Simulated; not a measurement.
## Magnetic state of hypothetical GdPt2Pb2 from several starts

Aim: find out whether hypothetical GdPt2Pb2 carries moments, and which collinear order costs least.

Main program and level: unnamed code; PBE with U = 6 eV on Gd f; plane-wave spin-polarised DFT, collinear, default PAW files, relaxation of atoms and cell.

Most raw output is cut from this account.

In doubt: couplings from runs with rigid moments are approximate, which bears on exchange couplings and what follows from them.

## 1. The starting structure

Symmetry: I4/mmm, No. 139, tetragonal system. The conventional cell has a = 4.394 Å, b = 4.394 Å, c = 10.493 Å, α = 90.00°, β = 90.00°, γ = 90.00°. Gd has 8 Pb at 3.35 Å and 8 Pt at 3.42 Å nearest. Nearest to Pb lie 1 Pb at 2.52 Å and 4 Pt at 2.59 Å and 4 Gd at 3.35 Å. Nearest to Pt lie 4 Pb at 2.59 Å and 4 Pt at 3.11 Å and 4 Gd at 3.42 Å. invented: GdGe2Pd2 (I4/mmm) with Pt for Pd, Pb for Ge. Farther neighbours are not listed.

## 2. A first, coarse relaxation

Cell and atoms are relaxed together, until forces and stress fall under their thresholds.

The input, input.yaml:

```yaml
crystal:
  lattice:
    - [-2.19693, 2.19693, 5.246587]
    - [2.19693, -2.19693, 5.246587]
    - [2.19693, 2.19693, -5.246587]
  atoms:
    - { symbol: Gd, position: [0.0, 0.0, 0.0], spin: 7.0 }
    - { symbol: Pb, position: [0.61991135, 0.61991135, 0.0] }
    - { symbol: Pb, position: [0.38008865, 0.38008865, 0.0] }
    - { symbol: Pt, position: [0.25, 0.75, 0.5] }
    - { symbol: Pt, position: [0.75, 0.25, 0.5] }
magnetization:
  spin_polarized: true
kpoints:
  mp_grid: { grid: [10, 10, 10] }
hamiltonian:
  xc: pbe
  hubbard: { sites: [{ species: Gd, l: f, u_eff: 6.0 }] }
scf:
  occupations: { method: fermi_dirac, width: 0.05 }
  lower_state_search: "off"
relax:
  adjacent_minimum: "off"
  f_tol: 0.05
  max_steps: 40
  cell: { stress_tol: 0.5 }
```

Run with:

```
$ dft run input.yaml --threads 2 --pin off --max-ram 5120MiB --backend cpu --events-out ev --progress --plain --runs-dir out
```

Wall time 5.3 min (2 threads of Arm Neoverse V2, shared host); peak memory 1.5 GiB; 10 min of CPU time.

Step by step:

| step | energy less that of the first step (eV) | largest force component (eV/Å) | pressure (GPa) | volume (Å³) |
| --- | --- | --- | --- | --- |
| 1 | 0.0000 | 1.6830 | 27.60 | 101.29 |
| 2 | -1.5190 | 0.1644 | 7.40 | 115.23 |
| 3 | -1.7213 | 0.3976 | 1.73 | 121.68 |
| 4 | -1.7825 | 0.1673 | -0.35 | 125.28 |
| 5 | -1.8144 | 0.0556 | -1.16 | 126.93 |
| 6 | -1.8344 | 0.0300 | -0.88 | 126.64 |
| 7 | -1.8390 | 0.0177 | 0.16 | 125.03 |
| 8* | -1.8702 | 0.0166 | 0.69 | 125.03 |
| 9 | -1.8775 | 0.0058 | 0.17 | 126.01 |
| 10* | -1.8778 | 0.0059 | 0.16 | 126.01 |

Relaxation steps marked * repeat the geometry before them on a plane-wave basis chosen anew for their cell, so energy and pressure can jump there.

The run keeps the 16 symmetry operations that it works with, so distortions that break them were not tested.

| cell as run | before | after | change |
| --- | --- | --- | --- |
| a (Å) | 6.098 | 6.186 | +1.4 % |
| b (Å) | 6.098 | 6.186 | +1.4 % |
| c (Å) | 6.098 | 6.186 | +1.4 % |
| α (°) | 137.76 | 132.56 | -3.8 % |
| β (°) | 137.76 | 132.56 | -3.8 % |
| γ (°) | 61.27 | 69.35 | +13.2 % |
| volume (Å³/atom) | 20.26 | 25.20 | +24.4 % |

The atoms that moved most (Å, as changes of fractional coordinates times the final cell):

| atom | dx | dy | dz | length |
| --- | --- | --- | --- | --- |
| Pb2 | 0.000 | 0.000 | 0.229 | 0.229 |
| Pb3 | 0.000 | 0.000 | -0.229 | 0.229 |

The relaxed structure:

```xyz
5
Lattice="-2.4885 2.4885 5.0870 2.4885 -2.4885 5.0870 2.4885 2.4885 -5.0870" Properties=species:S:1:pos:R:3 pbc="T T T"
Gd    0.0000    0.0000    0.0000
Pb    0.0000    0.0000    6.5356
Pb    0.0000    0.0000    3.6384
Pt    2.4885    0.0000    2.5435
Pt    0.0000    2.4885    2.5435
```

The relaxation ends with a largest force component of 0.0059 eV/Å and a pressure of 0.16 GPa.

## 3. Relaxing the structure

This relaxation starts from the cell in which the run before ended, with a plane-wave basis chosen for that cell.

input.yaml, the sections that differ from step 2:

```yaml
crystal:
  lattice:
    - [-2.48853292, 2.48853292, 5.08698192]
    - [2.48853292, -2.48853292, 5.08698192]
    - [2.48853292, 2.48853292, -5.08698192]
  atoms:
    - { symbol: Gd, position: [0.0, 0.0, 0.0], spin: 7.0 }
    - { symbol: Pb, position: [0.64238263, 0.64238263, 0.0] }
    - { symbol: Pb, position: [0.35761737, 0.35761737, 0.0] }
    - { symbol: Pt, position: [0.25, 0.75, 0.5] }
    - { symbol: Pt, position: [0.75, 0.25, 0.5] }
kpoints:
  mp_grid: { grid: [12, 12, 12] }
relax:
  adjacent_minimum: "off"
  f_tol: 0.01
  max_steps: 60
  cell: {}
# magnetization, hamiltonian, scf: as in step 2
```

Wall time 5.3 min (2 threads); peak memory 2.2 GiB; 10 min of CPU time.

Relaxation path:

| step | energy less that of the first step (eV) | largest force component (eV/Å) | pressure (GPa) | volume (Å³) |
| --- | --- | --- | --- | --- |
| 1 | 0.0000 | 0.0051 | 0.19 | 126.01 |
| 2 | 0.0001 | 0.0083 | -0.17 | 126.63 |
| 3 | -0.0002 | 0.0098 | -0.03 | 126.37 |
| 4 | -0.0002 | 0.0107 | 0.01 | 126.34 |
| 5 | -0.0003 | 0.0037 | 0.01 | 126.34 |
| 6* | -0.0004 | 0.0037 | 0.01 | 126.34 |

Relaxation steps marked * repeat the geometry before them on a plane-wave basis chosen anew for their cell, so energy and pressure can jump there.

Forces are held to the 16 operations that the run works with; a distortion that breaks them can't arise in this run.

| conventional cell, symmetrised | before | after | change |
| --- | --- | --- | --- |
| a (Å) | 4.977 | 4.988 | +0.2 % |
| b (Å) | 4.977 | 4.988 | +0.2 % |
| c (Å) | 10.174 | 10.154 | -0.2 % |
| volume (Å³/atom) | 25.20 | 25.27 | +0.3 % |

## 4. Start 1: ferro +

The first start has every moment pointing the same way.

input.yaml, the sections that differ from step 3:

```yaml
crystal:
  lattice:
    - [-2.49423313, 2.49423313, 5.07693201]
    - [2.49423313, -2.49423313, 5.07693201]
    - [2.49423313, 2.49423313, -5.07693201]
  atoms:
    - { symbol: Gd, position: [0.0, 0.0, 0.0], spin: 7.0 }
    - { symbol: Pb, position: [0.64289506, 0.64289506, 0.0] }
    - { symbol: Pb, position: [0.35710494, 0.35710494, 0.0] }
    - { symbol: Pt, position: [0.25, 0.75, 0.5] }
    - { symbol: Pt, position: [0.75, 0.25, 0.5] }
checkpoint:
  write: ground.run
  compress: false
  write_wavefunctions: false
  write_every: 100000
# magnetization, kpoints, hamiltonian, scf: as in step 3
# relax: removed
```

Wall time 92 s (2 threads); peak memory 1.9 GiB.

Site moment by atom:

| atom | site moment (μB) |
| --- | --- |
| Gd1 | 7.22 |
| Pb2 | 0.00 |
| Pb3 | 0.00 |
| Pt4 | -0.01 |
| Pt5 | -0.01 |

The run ends ferromagnetic, with moments up to 7.22 μB.

## 5. Order 2, typed as antiferro q=(0,0,1/2) +−

Wavevectors q are in fractions of the reciprocal vectors of the first cell as typed.

Now an order with opposed moments, at the same cutoff and smearing.

The cell is doubled to 10 atoms to hold this order.

input.yaml, the sections that differ from step 4:

```yaml
crystal:
  lattice:
    - [-2.49423313, 2.49423313, 5.07693201]
    - [2.49423313, -2.49423313, 5.07693201]
    - [4.98846626, 4.98846626, -10.15386402]
  atoms:
    - { symbol: Gd, position: [0.0, 0.0, 0.0], spin: 7.0 }
    - { symbol: Gd, position: [0.0, 0.0, 0.5], spin: -7.0 }
    - { symbol: Pb, position: [0.64289506, 0.64289506, 0.0] }
    - { symbol: Pb, position: [0.64289506, 0.64289506, 0.5] }
    - { symbol: Pb, position: [0.35710494, 0.35710494, 0.0] }
    - { symbol: Pb, position: [0.35710494, 0.35710494, 0.5] }
    - { symbol: Pt, position: [0.25, 0.75, 0.25] }
    - { symbol: Pt, position: [0.25, 0.75, 0.75] }
    - { symbol: Pt, position: [0.75, 0.25, 0.25] }
    - { symbol: Pt, position: [0.75, 0.25, 0.75] }
kpoints:
  mp_grid: { grid: [12, 12, 6] }
# magnetization, hamiltonian, scf, checkpoint: as in step 4
```

Elapsed: 3.8 min, on 2 threads; peak memory 4.6 GiB.

The run was cut off at the time limit after its SCF loop had closed; no result of it is taken.

## 6. Start 3: antiferro q=(0,1/2,0) +−

The cell is doubled to 10 atoms to hold this order.

input.yaml, the sections that differ from step 5:

```yaml
crystal:
  lattice:
    - [-2.49423313, 2.49423313, 5.07693201]
    - [4.98846626, -4.98846626, 10.15386402]
    - [2.49423313, 2.49423313, -5.07693201]
  atoms:
    - { symbol: Gd, position: [0.0, 0.0, 0.0], spin: 7.0 }
    - { symbol: Gd, position: [0.0, 0.5, 0.0], spin: -7.0 }
    - { symbol: Pb, position: [0.64289506, 0.32144753, 0.0] }
    - { symbol: Pb, position: [0.64289506, 0.82144753, 0.0] }
    - { symbol: Pb, position: [0.35710494, 0.17855247, 0.0] }
    - { symbol: Pb, position: [0.35710494, 0.67855247, 0.0] }
    - { symbol: Pt, position: [0.25, 0.375, 0.5] }
    - { symbol: Pt, position: [0.25, 0.875, 0.5] }
    - { symbol: Pt, position: [0.75, 0.125, 0.5] }
    - { symbol: Pt, position: [0.75, 0.625, 0.5] }
kpoints:
  mp_grid: { grid: [12, 6, 12] }
# magnetization, hamiltonian, scf, checkpoint: as in step 5
```

The job ended after 13 s (2 threads; peak memory 2.3 GiB).

The run ended with an error.

The program's message: “Error: memory limit exceeded: the `cold-start seed` phase needs 6.27 GiB against the run's memory maximum of 5.00 GiB; largest carriers: wavefunctions 3.81 GiB, hubbard atomic tables 1.96 GiB, unmodel …”

The program's reason: memory limit exceeded: the `cold-start seed` phase needs 6.27 GiB against the run's memory maximum of 5.00 GiB.

## 7. Run 4 (antiferro q=(1/2,1/2,1/2) +−)

The density is converged from the given moments; the state reached depends on that start.

This order needs a doubled cell of 10 atoms.

input.yaml, the sections that differ from step 6:

```yaml
crystal:
  lattice:
    - [-4.98846626, 4.98846626, 10.15386402]
    - [0.0, 0.0, 10.15386402]
    - [0.0, 4.98846626, 0.0]
  atoms:
    - { symbol: Gd, position: [0.0, 0.0, 0.0], spin: 7.0 }
    - { symbol: Gd, position: [0.5, 0.0, 0.0], spin: -7.0 }
    - { symbol: Pb, position: [0.0, 0.64289506, 0.0] }
    - { symbol: Pb, position: [0.5, 0.64289506, 0.0] }
    - { symbol: Pb, position: [0.0, 0.35710494, 0.0] }
    - { symbol: Pb, position: [0.5, 0.35710494, 0.0] }
    - { symbol: Pt, position: [0.5, 0.75, 0.5] }
    - { symbol: Pt, position: [0.0, 0.75, 0.5] }
    - { symbol: Pt, position: [0.0, 0.25, 0.5] }
    - { symbol: Pt, position: [0.5, 0.25, 0.5] }
kpoints:
  mp_grid: { grid: [6, 12, 12] }
# magnetization, hamiltonian, scf, checkpoint: as in step 6
```

Wall time 2.9 min (2 threads); peak memory 3.7 GiB.

The run ends antiferromagnetic, with moments up to 7.21 μB, 0.332 meV an atom above the first run in free energy.

## 8. Energies of the orders

Lowest of the starts tried; no proof of the ground state. Ranking, by row:

| typed order | final state | order kept | energy over the lowest (meV an atom) | energy (meV a magnetic atom) | largest moment (μB) | net moment (μB a cell) | atoms |
| --- | --- | --- | --- | --- | --- | --- | --- |
| ferro + | ferromagnetic | yes | 0 | 0 | 7.22 | 7.389 | 5 |
| antiferro q=(1/2,1/2,1/2) +- | antiferromagnetic | yes | 0.332 | 1.661 | 7.205 | 0 | 10 |

## 9. Results

- lowest state found: ferromagnetic (typed ferro +)
- largest site moment in that state: 7.22 μB
- net moment a cell in that state: 7.39 μB
- next state: antiferromagnetic, 1.66 meV a magnetic atom higher

Of the runs that finished, the ferromagnetic state from the start «ferro +» lies lowest, with moments up to 7.22 μB, 1.7 meV a magnetic atom below the next, an antiferromagnetic state. The two lowest states lie so close that the mesh, the functional or spin–orbit coupling could swap them. The moments on Gd change by no more than 1 % between the orders, so they keep their size. A coupling run on the lowest state with moments reads a negative rotation (-1.4 meV a cell at q = (0.21, 0.21, -0.21) of its cell, a point of a coarse mesh), so another order, collinear or not, may lie lower; for orders in the ranking the self-consistent energies outweigh this reading. Not in the ranking, since the run did not finish: «antiferro q=(0,0,1/2) +−» and «antiferro q=(0,1/2,0) +−». These are free energies at a smearing of 0.05 eV. Over both relaxations the volume changed by +24.7 %. The shortest Gd–Gd distance went from 4.39 to 4.99 Å.

**Limits.** Only free energies at a smearing of 0.05 eV are compared; with states at the Fermi level the differences shift at zero width. Only the starts of this study were tried, which is no proof of the ground state: further patterns and wavevectors are not in the ranking. The program's own search for lower states was off in the run that this rests on. The 4f shell is half filled, so it carries no orbital moment to first order.

[Logs and program files are shortened in this print: banners, set-up blocks, solver, clock and traceback lines can be left out without a mark of their own.]

[Logs are printed without paths, hosts, clocks, repeated set-up lines and the standing remarks that a program may print on its own settings, such as how far it seeks lower states.]

[Hosts, paths, dates, database ids (printed as entryN), source tags and the programs' standing remarks are cut or masked in the printed files.]

[Where a cell is said to come from a database of computed structures, the database is the Materials Project.]
